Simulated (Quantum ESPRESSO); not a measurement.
# ZrO2 (Cubic zirconia): phonons by level of theory, part 2 of 6

Wanted: the same phonon run on ZrO2 (Cubic zirconia) at several levels.

Quantum ESPRESSO 7.5; DFT LDA, scalar-relativistic, plane waves, PseudoDojo norm-conserving pseudopotentials.

So far. Step 2 (A probe with smearing): A gap of 3.3 eV opens on this mesh, so the crystal is taken as an insulator; the start stands at -7.0 GPa. Step 4 (Ground state): The cell stands at -0.043 GPa, close enough for phonons.

The database entry behind the starting cell differs from later determinations by our own check (about 0.5 % short), so it need not match the best structure at ambient conditions.

### 5. Linear response at Γ

At q = 0 one unit cell holds all displacements; symmetry groups them into irreducible representations that are solved one by one. The response to a field gives ε∞ and the Born charges, which polar modes need.

Contents of ph.in:

```
phonons
 &inputph
    prefix='x',
    outdir='./tmp',
    fildyn='g.dyn',
    tr2_ph=1.0d-18,
    epsil=.true.,
 /
0.000000000000 0.000000000000 0.000000000000
```

Command:

```bash
$ OMP_NUM_THREADS=1 mpirun -n 4 ph.x -nk 4 -in ph.in > ph.out
```

The log of the run:

```text
[banners, grids, parts of the stress and lines that vanish by symmetry left out]
[banner, memory and clock lines left out]
Program PHONON v.7.5

     ./tmp/x.save/

     IMPORTANT: XC functional enforced from input :
     Exchange-correlation= PW
                           (   1   4   0   0   0   0   0)
     Any further DFT definition will be discarded
     Please, verify this is what you really want

     G-vector sticks info

     Reading collected, re-writing distributed wavefunctions in ./tmp/

     Number and degeneracy of irreps per q-point
       N         xq(1)         xq(2)         xq(3)   N irreps
       1   0.000000000   0.000000000   0.000000000       3
        3   3   3

     Calculation of q =    0.0000000   0.0000000   0.0000000

     phonons

     bravais-lattice index     =            2
     lattice parameter (alat)  =       9.4946  a.u.
     unit-cell volume          =     213.9756 (a.u.)^3
     number of atoms/cell      =            3
     number of atomic types    =            2
     kinetic-energy cut-off    =      84.0000  Ry
     charge density cut-off    =     336.0000  Ry
     convergence threshold     =      1.0E-18
     beta                      =       0.7000
     number of iterations used =            4
     Exchange-correlation= PW
                           (   1   4   0   0   0   0   0)

     celldm(1)=    9.49456  celldm(2)=    0.00000  celldm(3)=    0.00000
     celldm(4)=    0.00000  celldm(5)=    0.00000  celldm(6)=    0.00000

     crystal axes: (cart. coord. in units of alat)
               a(1) = ( -0.5000  0.0000  0.5000 )
               a(2) = (  0.0000  0.5000  0.5000 )
               a(3) = ( -0.5000  0.5000  0.0000 )

     reciprocal axes: (cart. coord. in units 2 pi/alat)
               b(1) = ( -1.0000 -1.0000  1.0000 )
               b(2) = (  1.0000  1.0000  1.0000 )
               b(3) = ( -1.0000  1.0000 -1.0000 )

     Atoms inside the unit cell:

     Cartesian axes

     site n.  atom      mass           positions (alat units)
        1  Zr     91.2240   tau(    1) = (    0.00000    0.00000    0.00000  )
        2  O      15.9990   tau(    2) = (   -0.75000    0.75000    0.75000  )
        3  O      15.9990   tau(    3) = (   -0.25000    0.25000    0.25000  )

     Computing dynamical matrix for
                    q = (   0.0000000   0.0000000   0.0000000 )

     49 Sym.Ops. (with q -> -q+G )

     G cutoff =  767.2360  (  22219 G-vectors)     FFT grid: ( 40, 40, 40)
     number of k points=    29
                       cart. coord. in units 2pi/alat
        k(    1) = (   0.0000000   0.0000000   0.0000000), wk =   0.0039062
        k(    2) = (  -0.1250000   0.1250000  -0.1250000), wk =   0.0312500
        k(    3) = (  -0.2500000   0.2500000  -0.2500000), wk =   0.0312500
        [... further k-points left out ...]

     PseudoPot. # 1 for Zr read from file:
     ./pseudo/Zr.upf
     Pseudo is Norm-conserving + core correction, Zval = 12.0
     Using radial grid of 1584 points,  6 beta functions with:
                l(1) =   0
                l(2) =   0
                l(3) =   1
                l(4) =   1
                l(5) =   2
                l(6) =   2

     PseudoPot. # 2 for O  read from file:
     ./pseudo/O.upf
     Pseudo is Norm-conserving + core correction, Zval =  6.0
     Using radial grid of  926 points,  5 beta functions with:
                l(1) =   0
                l(2) =   0
                l(3) =   1
                l(4) =   1
                l(5) =   2

     Mode symmetry, O_h (m-3m)  point group:

     Electric field:
     Dielectric constant
     Born effective charges as d Force / d E

     Atomic displacements:
     There are    3 irreducible representations

     Representation     1      3 modes -  To be done

     Representation     2      3 modes -  To be done

     Representation     3      3 modes -  To be done

     Alpha used in Ewald sum =   2.8000

     Electric Fields Calculation

      iter #   1   av.it.:   7.2
      thresh= 1.000E-02 alpha_mix =  0.700 |ddv_scf|^2 =  1.761E-08

      iter #   2   av.it.:  14.0
      thresh= 1.327E-05 alpha_mix =  0.700 |ddv_scf|^2 =  8.508E-10

      iter #   3   av.it.:  13.9
      thresh= 2.917E-06 alpha_mix =  0.700 |ddv_scf|^2 =  3.674E-11

      iter #   4   av.it.:  14.0
      thresh= 6.061E-07 alpha_mix =  0.700 |ddv_scf|^2 =  6.915E-13

      iter #   5   av.it.:  13.8
      thresh= 8.316E-08 alpha_mix =  0.700 |ddv_scf|^2 =  2.058E-14

      iter #   6   av.it.:  13.5
      thresh= 1.435E-08 alpha_mix =  0.700 |ddv_scf|^2 =  2.759E-17

      iter #   7   av.it.:  14.2
      thresh= 5.253E-10 alpha_mix =  0.700 |ddv_scf|^2 =  1.479E-18

      iter #   8   av.it.:  14.3
      thresh= 1.216E-10 alpha_mix =  0.700 |ddv_scf|^2 =  5.478E-21

     End of electric fields calculation

          Dielectric constant in cartesian axis

          (       5.770386386       0.000000000       0.000000000 )
          (       0.000000000       5.770386386       0.000000000 )
          (       0.000000000       0.000000000       5.770386386 )

          Effective charges (d Force / dE) in cartesian axis without acoustic sum rule applied (asr)

           atom    1  Zr    Mean Z*:        5.74223
      Ex  (        5.74223        0.00000        0.00000 )
      Ey  (        0.00000        5.74223        0.00000 )
      Ez  (        0.00000        0.00000        5.74223 )
           atom    2  O     Mean Z*:       -2.87101
      Ex  (       -2.87101       -0.00000       -0.00000 )
      Ey  (       -0.00000       -2.87101       -0.00000 )
      Ez  (       -0.00000       -0.00000       -2.87101 )
           atom    3  O     Mean Z*:       -2.87101
      Ex  (       -2.87101       -0.00000       -0.00000 )
      Ey  (        0.00000       -2.87101        0.00000 )
      Ez  (       -0.00000        0.00000       -2.87101 )

          Effective charges Sum: Mean:        0.00020
              0.00020       -0.00000       -0.00000
             -0.00000        0.00020        0.00000
             -0.00000        0.00000        0.00020

          Effective charges (d Force / dE) in cartesian axis with asr applied:
           atom    1  Zr    Mean Z*:        5.74216
      E*x (        5.74216        0.00000        0.00000 )
      E*y (        0.00000        5.74216       -0.00000 )
      E*z (        0.00000        0.00000        5.74216 )
           atom    2  O     Mean Z*:       -2.87108
      E*x (       -2.87108       -0.00000       -0.00000 )
      E*y (       -0.00000       -2.87108       -0.00000 )
      E*z (       -0.00000       -0.00000       -2.87108 )
           atom    3  O     Mean Z*:       -2.87108
      E*x (       -2.87108        0.00000       -0.00000 )
      E*y (        0.00000       -2.87108        0.00000 )
      E*z (       -0.00000        0.00000       -2.87108 )

     Representation #   1 modes #   1   2   3

     Self-consistent Calculation

      iter #   1   av.it.:   8.2
      thresh= 1.000E-02 alpha_mix =  0.700 |ddv_scf|^2 =  1.091E-06

      iter #   2   av.it.:  14.1
      thresh= 1.045E-04 alpha_mix =  0.700 |ddv_scf|^2 =  3.610E-08

      iter #   3   av.it.:  13.9
      thresh= 1.900E-05 alpha_mix =  0.700 |ddv_scf|^2 =  6.007E-11

      iter #   4   av.it.:  14.2
      thresh= 7.750E-07 alpha_mix =  0.700 |ddv_scf|^2 =  5.883E-13

      iter #   5   av.it.:  13.7
      thresh= 7.670E-08 alpha_mix =  0.700 |ddv_scf|^2 =  4.753E-15

      iter #   6   av.it.:  14.2
      thresh= 6.894E-09 alpha_mix =  0.700 |ddv_scf|^2 =  2.000E-17

[...]
End of self-consistent calculation

     Convergence has been achieved

     Representation #   2 modes #   4   5   6

     Self-consistent Calculation

[...]
End of self-consistent calculation

     Convergence has been achieved

     Representation #   3 modes #   7   8   9

     Self-consistent Calculation

[...]
iter #   2   av.it.:  14.1
      thresh= 1.075E-04 alpha_mix =  0.700 |ddv_scf|^2 =  9.191E-08

      iter #   3   av.it.:  14.0
      thresh= 3.032E-05 alpha_mix =  0.700 |ddv_scf|^2 =  6.459E-10

      iter #   4   av.it.:  13.6
      thresh= 2.542E-06 alpha_mix =  0.700 |ddv_scf|^2 =  2.722E-12

      iter #   5   av.it.:  14.0
      thresh= 1.650E-07 alpha_mix =  0.700 |ddv_scf|^2 =  1.582E-14

      iter #   6   av.it.:  14.3
      thresh= 1.258E-08 alpha_mix =  0.700 |ddv_scf|^2 =  1.772E-16

      iter #   7   av.it.:  14.2
      thresh= 1.331E-09 alpha_mix =  0.700 |ddv_scf|^2 =  4.194E-18

      iter #   8   av.it.:  14.4
      thresh= 2.048E-10 alpha_mix =  0.700 |ddv_scf|^2 =  4.773E-20

     End of self-consistent calculation

     Convergence has been achieved

     Number of q in the star =    1
     List of q in the star:
          1   0.000000000   0.000000000   0.000000000

          Dielectric constant in cartesian axis

          (       5.770386386       0.000000000       0.000000000 )
          (       0.000000000       5.770386386       0.000000000 )
          (       0.000000000       0.000000000       5.770386386 )

          Effective charges (d Force / dE) in cartesian axis without acoustic sum rule applied (asr)

           atom    1  Zr    Mean Z*:        5.74223
      Ex  (        5.74223        0.00000        0.00000 )
      Ey  (        0.00000        5.74223        0.00000 )
      Ez  (        0.00000        0.00000        5.74223 )
           atom    2  O     Mean Z*:       -2.87101
      Ex  (       -2.87101       -0.00000       -0.00000 )
      Ey  (       -0.00000       -2.87101       -0.00000 )
      Ez  (       -0.00000       -0.00000       -2.87101 )
           atom    3  O     Mean Z*:       -2.87101
      Ex  (       -2.87101       -0.00000       -0.00000 )
      Ey  (        0.00000       -2.87101        0.00000 )
      Ez  (       -0.00000        0.00000       -2.87101 )

          Effective charges Sum: Mean:        0.00020
              0.00020       -0.00000       -0.00000
             -0.00000        0.00020        0.00000
             -0.00000        0.00000        0.00020

          Effective charges (d Force / dE) in cartesian axis with asr applied:
           atom    1  Zr    Mean Z*:        5.74216
      E*x (        5.74216        0.00000        0.00000 )
      E*y (        0.00000        5.74216       -0.00000 )
      E*z (        0.00000        0.00000        5.74216 )
           atom    2  O     Mean Z*:       -2.87108
      E*x (       -2.87108       -0.00000       -0.00000 )
      E*y (       -0.00000       -2.87108       -0.00000 )
      E*z (       -0.00000       -0.00000       -2.87108 )
           atom    3  O     Mean Z*:       -2.87108
      E*x (       -2.87108        0.00000       -0.00000 )
      E*y (        0.00000       -2.87108        0.00000 )
      E*z (       -0.00000        0.00000       -2.87108 )

     Diagonalizing the dynamical matrix

     q = (    0.000000000   0.000000000   0.000000000 )

 **************************************************************************
     freq (    1) =       0.039040 [THz] =       1.302230 [cm-1]
     freq (    2) =       0.039040 [THz] =       1.302230 [cm-1]
     freq (    3) =       0.039040 [THz] =       1.302230 [cm-1]
     freq (    4) =       7.944399 [THz] =     264.996637 [cm-1]
     freq (    5) =       7.944399 [THz] =     264.996637 [cm-1]
     freq (    6) =       7.944399 [THz] =     264.996637 [cm-1]
     freq (    7) =      17.472163 [THz] =     582.808635 [cm-1]
     freq (    8) =      17.472163 [THz] =     582.808635 [cm-1]
     freq (    9) =      17.472163 [THz] =     582.808635 [cm-1]
 **************************************************************************

     Mode symmetry, O_h (m-3m)  point group:

     freq (   1-   3) =          1.3  [cm-1]   --> T_1u G_15  G_4- I
     freq (   4-   6) =        265.0  [cm-1]   --> T_1u G_15  G_4- I
     freq (   7-   9) =        582.8  [cm-1]   --> T_2g G_25' G_5+ R
```

It took 1.7 min on 4 MPI ranks of Intel Xeon 6975P-C (Granite Rapids), shared host.

Numbers from this step:

| Item | Value |
| --- | --- |
| miss of the charge sum rule | 2.10e-4 e |
| largest acoustic frequency at the zone centre before the sum rule | 1.3 cm⁻¹ |
| highest optical zone-centre mode (no LO-TO term) | 582.8 cm⁻¹ |
| lowest optical zone-centre mode | 265 cm⁻¹ |
| mean high-frequency dielectric constant | 5.770 |
| largest Born charge in size (third of the trace) | 5.742 e |

Born charge (rows field, columns displacement), before the sum rule (e), principal values of the symmetric part by kind of site:

```csv
atom,atoms with these values,low,middle,high,mean
Zr1,1,5.74,5.74,5.74,5.74
O2,2,-2.87,-2.87,-2.87,-2.87
```

In full for O2:

```
-2.87  0.00  0.00
 0.00 -2.87  0.00
 0.00  0.00 -2.87
```

High-frequency dielectric tensor:

```
5.77 0.00 0.00
0.00 5.77 0.00
0.00 0.00 5.77
```

The acoustic modes at Γ come out as far as 1.3 cm⁻¹ from zero, where they should vanish, a small numerical error; the Born charges miss their sum rule by 2.1e-4 e, which is good.

### 6. Zone-centre analysis

A rigid shift of the crystal must cost nothing, but grids and finite bases break this; the acoustic sum rule is imposed before the matrix is diagonalised again. With Born charges the intensities follow, and the static dielectric tensor.

Contents of dynmat.in:

```
 &input
    fildyn='g.dyn',
    asr='simple',
    fileig='dynmat.eig',
    lperm=.true.,
 /
```

Command:

```bash
$ dynmat.x -in dynmat.in > dynmat.out
```

The log of the run:

```text
[banner, memory and clock lines left out]
Program DYNMAT v.7.5

     Reading Dynamical Matrix from file g.dyn
     ...Force constants read
     ...epsilon and Z* read
     A direction for q was not specified:TO-LO splitting will be absent

     Polarizability (A^3 units)
     multiply by 0.386081 for Clausius-Mossotti correction
        12.036806    0.000000    0.000000
         0.000000   12.036806    0.000000
         0.000000    0.000000   12.036806

     IR activities are in (D/A)^2/amu units

# mode   [cm-1]    [THz]      IR
    1     -0.00   -0.0000    0.0000
    2      0.00    0.0000    0.0000
    3      0.00    0.0000    0.0000
    4    264.98    7.9440   32.1126
    5    264.98    7.9440   32.1126
    6    264.98    7.9440   32.1126
    7    582.80   17.4719    0.0000
    8    582.80   17.4719    0.0000
    9    582.80   17.4719    0.0000

Electronic dielectric permittivity tensor (relative, adimensional)
         5.770386    0.000000    0.000000
         0.000000    5.770386    0.000000
         0.000000    0.000000    5.770386

 ... with zone-center polar mode contributions
        36.532716   -0.000000   -0.000000
        -0.000000   36.532716    0.000000
        -0.000000    0.000000   36.532716

[end of the log left out, with the tail of the file of modes that dynmat.x writes under the same name]
```

It took 0.63 s on 1 thread.

This step gave:

| Property | Result |
| --- | --- |
| lowest optical zone-centre mode | 265.0 cm⁻¹ |
| mean static dielectric constant | 36.53 |

Unit eigenvectors of the mass-weighted matrix after the sum rule; no LO-TO term. The modes at Γ (shares of kinetic energy by element, %):

```
mode  frequency (cm⁻¹)  symmetry  Zr %  O %
   1               0.0  acoustic    74   26
   2               0.0  acoustic    74   26
   3               0.0  acoustic    74   26
   4             265.0       T1u    26   74
   5             265.0       T1u    26   74
   6             265.0       T1u    26   74
   7             582.8       T2g     0  100
   8             582.8       T2g     0  100
   9             582.8       T2g     0  100
```

Displacements in mode 5 (265.0 cm⁻¹), the largest set to 1:
```
Zr1  0.03 -0.35  0.16
O2  -0.08  1.00 -0.45
O3  -0.08  1.00 -0.45
```

Displacements in mode 9 (582.8 cm⁻¹), the largest set to 1:
```
Zr1  0.00  0.00  0.00
O2   0.00  0.00  1.00
O3   0.00  0.00 -1.00
```

Degenerate modes summed, no LO-TO term. Infrared lines, with heights relative to the strongest:

```
position (cm⁻¹)  lines merged  label  IR intensity, relative
            265             3    T1u                     100
            583             3    T2g                     0.0
```

Static dielectric tensor (ions relaxed, fixed cell):

```
36.53  0.00  0.00
 0.00 36.53  0.00
 0.00  0.00 36.53
```

The rule moves no optical mode by more than 0.1 cm⁻¹.

### 7. Modes along a direction of q (1 0 0)

A longitudinal polar mode sets up a macroscopic field that stiffens it; the term hangs on the direction from which q goes to zero.

Contents of dynmat.in:

```
 &input
    fildyn='g.dyn',
    asr='simple',
    fileig='dynmat.eig',
    q(1)=1.0,
    q(2)=0.0,
    q(3)=0.0,
 /
```

Command:

```bash
$ dynmat.x -in dynmat.in > dynmat.out
```

The log of the run:

```text
[banner, memory and clock lines left out]
Program DYNMAT v.7.5

     Reading Dynamical Matrix from file g.dyn
     ...Force constants read
     ...epsilon and Z* read

     Polarizability (A^3 units)
     multiply by 0.386081 for Clausius-Mossotti correction
        12.036806    0.000000    0.000000
         0.000000   12.036806    0.000000
         0.000000    0.000000   12.036806

     IR activities are in (D/A)^2/amu units

# mode   [cm-1]    [THz]      IR
    1     -0.00   -0.0000    0.0000
    2     -0.00   -0.0000    0.0000
    3      0.00    0.0000    0.0000
    4    264.98    7.9440   32.1126
    5    264.98    7.9440   32.1126
    6    582.80   17.4719    0.0000
    7    582.80   17.4719    0.0000
    8    582.80   17.4719    0.0000
    9    666.74   19.9885   32.1126

[end of the log left out, with the tail of the file of modes that dynmat.x writes under the same name]
```

Run time: 0.64 s. Hardware: 1 thread.

Numbers from this step:

* highest mode moved by the LO-TO term: 666.7 cm⁻¹

Zone-centre frequencies as printed; negative means imaginary. Modes:

| mode | frequency (cm⁻¹) |
| --- | --- |
| 1 | 0 |
| 2 | 0 |
| 3 | 0 |
| 4 | 265 |
| 5 | 265 |
| 6 | 582.8 |
| 7 | 582.8 |
| 8 | 582.8 |
| 9 | 666.7 |

The field moves one mode, from 265 to 667 cm⁻¹; the others stay.

[end of part 2 of 6]

[Host names and launcher messages were left out of these logs when they were recorded.]

[Logs are printed without paths, hosts, clocks, repeated set-up lines and the standing remarks that a program may print on its own settings, such as how far it seeks lower states.]

[Hosts, paths, dates, database ids (printed as entryN), source tags and the programs' standing remarks are cut or masked in the printed files.]
